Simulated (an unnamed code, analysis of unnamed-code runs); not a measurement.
# Charge state −1 of V_Si-V_Si in Si (Fd-3m), part 3 of 3

How does the lattice of Si (Fd-3m) respond to V_Si-V_Si at charge −1, and which states lie at the filling edge? The model is a cell of 64 host atoms with 2 Si taken out.

unnamed code; plane-wave PAW DFT, r2SCAN; relaxation and single points of a defect supercell at fixed charge in a uniform background.

So far: Set-up; Geometry, r2SCAN; Single point on the relaxed structure.

## 4. One more run at this charge

Level of this step: plane-wave DFT, r2SCAN; single point of a charged defect supercell on the structure relaxed with r2SCAN, settings changed (unnamed code).

A result that moves with a numerical setting isn't converged in it, so settings are changed against the first run's last step.

qm1_M1.try0/input.yaml

```yaml
crystal:
  lattice:
    - [10.88849286, 0.0, 0.0]
    - [0.0, 10.88849286, 0.0]
    - [0.0, 0.0, 10.88849286]
  atoms:
    - { symbol: Si, position: [-0.00029643, -0.00052376, -0.00054202] }
    - { symbol: Si, position: [-0.00037578, 0.25043562, 0.2507483] }
[... 4 atom lines left out ...]
    - { symbol: Si, position: [0.37326177, 0.12897236, 0.37822985] }
[... 4 atom lines left out ...]
    - { symbol: Si, position: [0.25264078, 0.2557982, 0.50604543] }
[... 9 atom lines left out ...]
    - { symbol: Si, position: [0.38212911, 0.6177901, 0.3760991] }
[... 3 atom lines left out ...]
    - { symbol: Si, position: [0.2531735, 0.49413962, 0.74851274] }
    - { symbol: Si, position: [0.25491257, 0.74472022, 0.49834507] }
    - { symbol: Si, position: [0.12908407, 0.62071112, 0.62353161] }
[... 8 atom lines left out ...]
    - { symbol: Si, position: [0.62088323, 0.3814089, 0.37619252] }
[... 3 atom lines left out ...]
    - { symbol: Si, position: [0.49215092, 0.25736756, 0.74776995] }
[... 1 atom line left out ...]
    - { symbol: Si, position: [0.74534747, 0.25438463, 0.50050112] }
    - { symbol: Si, position: [0.61955473, 0.13038116, 0.62571255] }
[... 11 atom lines left out ...]
    - { symbol: Si, position: [0.50139923, 0.74569654, 0.74575402] }
[... 2 atom lines left out ...]
    - { symbol: Si, position: [0.62208526, 0.61881584, 0.61783901] }
[... 2 atom lines left out ...]
    - { symbol: Si, position: [0.87449646, 0.87485718, 0.62366433] }
  host:
    repeats: [2, 2, 2]
    atoms:
      - { symbol: Si, position: [0.0, 0.0, 0.0] }
      - { symbol: Si, position: [0.0, 0.5, 0.5] }
      # ... 6 more atoms of the perfect host
total_charge: -1
basis:
  ecutwfc: 500
  xc_grid: 4
hamiltonian:
  xc: r2scan
kpoints:
  mp_grid: { grid: [1, 1, 1], shift: [0.0, 0.0, 0.0] }
magnetization:
  spin_polarized: true
  initial_magnetization: 1
  spin_locking: { lock_magnetization: hard }
scf:
  occupations: { method: fermi_dirac, width: 0.01 }
  max_iter: 60
output:
  forces: true
  eigenvalues: true
  charged_corrections:
    epsilon: 13.23
    static_epsilon: 13.23
    defect_position: [0.4375, 0.4375, 0.5625]
```

On the command line:

```console
$ dft run input.yaml --threads 4 --pin off --max-ram 8478MiB --backend cpu --events-out ev --progress --plain --runs-dir out
```

Numbers of over 12 decimals in the logs are rounded to 6 here.

The log of the run:

```text
[...]
Crystal: 62 atoms, lattice volume = 1290.932 Å³
Basis set: ecut = 500 eV, 32795 PW (Γ), exchange–correlation on 320×320×320 points (64 copies of the dense FFT grid, shifted against one another)
Bands: 187, of which v1, the nominal top of the filled ones, is band 125 counted from 1 (124 counted from 0)
Symmetry: 1 space group operations
[...]
k-points: 1
[...]
Starting moments: Σ|m| = 1 μB on 62 of 62 sites
[...]
SCF iter   1: F=—  HF=-39604.114014 eV  |F-HF|=—  |Δ(HF+E_count)|=         —  Δρ=2.27e-2 (↑2.25e-2 ↓2.27e-2)  dr2=2.35e1  dr2_τ=1.15e-1  dr2_m=1.50e-2  M=1.000 μB ∫|m|=1.003 μB  β_m=1.20  ethr=3.10e-3  ⟨swp⟩=6.0  Hψ=1734  notcnv=0  defer=56
[...]
SCF iter  20: F=-39605.089366 eV  HF=-39605.089366 eV  |F-HF|=7.79e-10  |Δ(HF+E_count)|=   1.37e-8  Δρ=1.56e-7 (↑1.47e-7 ↓1.56e-7)  dr2=3.99e-10  dr2_τ=2.49e-12  dr2_m=2.36e-10  M=1.000 μB ∫|m|=1.406 μB  ethr=1.00e-12  ⟨swp⟩=5.0  Hψ=1040  notcnv=0
SCF 1 converged in 20 iterations: F = -39605.089366 eV  dr2 = 3.99e-10
[...]
SCF converged after 20 iterations
Magnetization: 1.0000 μB (125.0000 up, 124.0000 down)
Absolute magnetization: 1.4117 μB (∫|ρ↑−ρ↓|, with the PAW one-centre terms)
[...]
Per-site moments (μB) at R_I (Å): [(-0.00119523, 0.970459), (-0.00200331, 0.971725), (0.000561732, 0.971822), [... 59 left out ...]
Free energy (F): -39605.089366 eV
[...]
Internal energy: -39605.089356 eV  (E = F + TS)
E sigma→0 (E₀):  -39605.089361 eV
Entropy (-TS):   -0.000010 eV (-0.000 meV/atom)
Fermi energy:    6.240338 (↑ 6.361801, ↓ 6.240330) eV
[...]
--- Forces (eV/Å), atoms counted from 1 ---
  atom   1  Si     0.00053717     0.00177487    -0.00235918
  atom   2  Si    -0.00023164     0.00146244    -0.00095953
  [... 9 atoms left out ...]
  atom  12  Si    -0.00078402     0.00423906     0.00018553
  [... 9 atoms left out ...]
  atom  22  Si    -0.00212872     0.00079409    -0.00497744
  [... 3 atoms left out ...]
  atom  26  Si     0.00277141    -0.00545243    -0.00630814
  atom  27  Si    -0.00144283    -0.00184923     0.00307638
  atom  28  Si    -0.00001739     0.00012344     0.00152829
  [... 8 atoms left out ...]
  atom  37  Si     0.00058802    -0.00097102    -0.00393006
  [... 3 atoms left out ...]
  atom  41  Si     0.00561110    -0.00341679     0.00490918
  [... 1 atom left out ...]
  atom  43  Si    -0.00115054    -0.00211866     0.00238972
  atom  44  Si    -0.00026021    -0.00081221    -0.00190400
  [... 14 atoms left out ...]
  atom  59  Si    -0.00059562    -0.00013067     0.00192563
  [... 3 atoms left out ...]
  max |Σ_I F_I| component: 1.30e-5 eV/Å
--- Charged-cell corrections in eV (Makov–Payne, q = -1.000 e, ε = 13.230) ---
[...]
E_corr1          = +0.141807  (monopole, q²α_M/2εL)
[...]
--- Band table (eV) ---
[...]
```

The job ended after 1.8 min (4 threads of Arm Neoverse V1, shared host; peak memory 3.5 GiB; 7.1 min of CPU time).

What was changed: basis.xc_grid = 4 (was 2) and kpoints.mp_grid.shift = [0.0, 0.0, 0.0]. The energy moves by 0.2 meV alone, so this change doesn't matter here.

From the caveats of place-levels on the r2SCAN run of this state at a 2×2×2 shifted mesh, each cut to its opening words:

- charge −1 (1 μB): it parts from the run at its places by a charge that spreads by about 2.7 Å along one vector (1.9 Å or more is wide), by its potential at epsilon 13.23, taken [...]
- charge −1 (1 μB): its moments are held at its close (magnetization.spin_locking), by a field of 0.014 eV a Bohr magneton, and its energy and levels are of the state that this [...]
- charge −1 (1 μB): flagged: stability check not made

## 5. Results

| Item | Value |
| --- | --- |
| charge | −1 |
| total moment | 1.00 μB, locked in the input |
| energy gained in the first finished relaxation of this state as set up | 1.09 eV, from the randomly displaced start |
| largest displacement from the ideal sites | 0.12 Å |
| atoms nearest to the centre | Si 2.88, Si 2.88, Si 2.89, Si 2.89, Si 2.91, Si 2.92 Å |
| correction by place-levels, image charge and alignment (r2SCAN) | 0.50 eV |
| states at the filling edge | filled in part |

In words: At charge −1 the cell relaxes by 1.09 eV from its start (a figure that depends in part on that start) in its first finished relaxation; after the last one (r2SCAN) atoms stand up to 0.12 Å from the ideal sites. place-levels (r2SCAN) holds charge −1 at 1 μB, and puts (0/−1) at 0.42 eV above the valence top, with a gap of 0.77 eV. The energy fell by 1.086 eV from the randomly displaced start; against the sites as typed, Si41 ends farthest off, by 0.12 Å, once the mean shift is taken out. Against a neutral run at the same places, place-levels reads the difference in charge as wide (2.67 Å where it is widest against the cell, wide from 1.89 Å); the carrier so read can be that of either run. Under r2SCAN at a 2×2×2 shifted mesh, some levels at the filling edge are filled in part, under a smearing of 0.01 eV. Limits: r2SCAN makes the gap too small and tends to spread out bound carriers; force components of up to 0.22 eV/Å remain in a run at the final settings.

[Logs are printed without paths, hosts, clocks, repeated set-up lines and the standing remarks that a program may print on its own settings, such as how far it seeks lower states.]

[Hosts, paths, dates, database ids (printed as entryN), source tags and the programs' standing remarks are cut or masked in the printed files.]

[A defect's name tells the site on which it was built; relaxed atoms can leave that site.]

[For some hosts the program warned that the k-mesh of the response run may be too coarse for force constants and the static dielectric constant; such warnings are not shown here.]
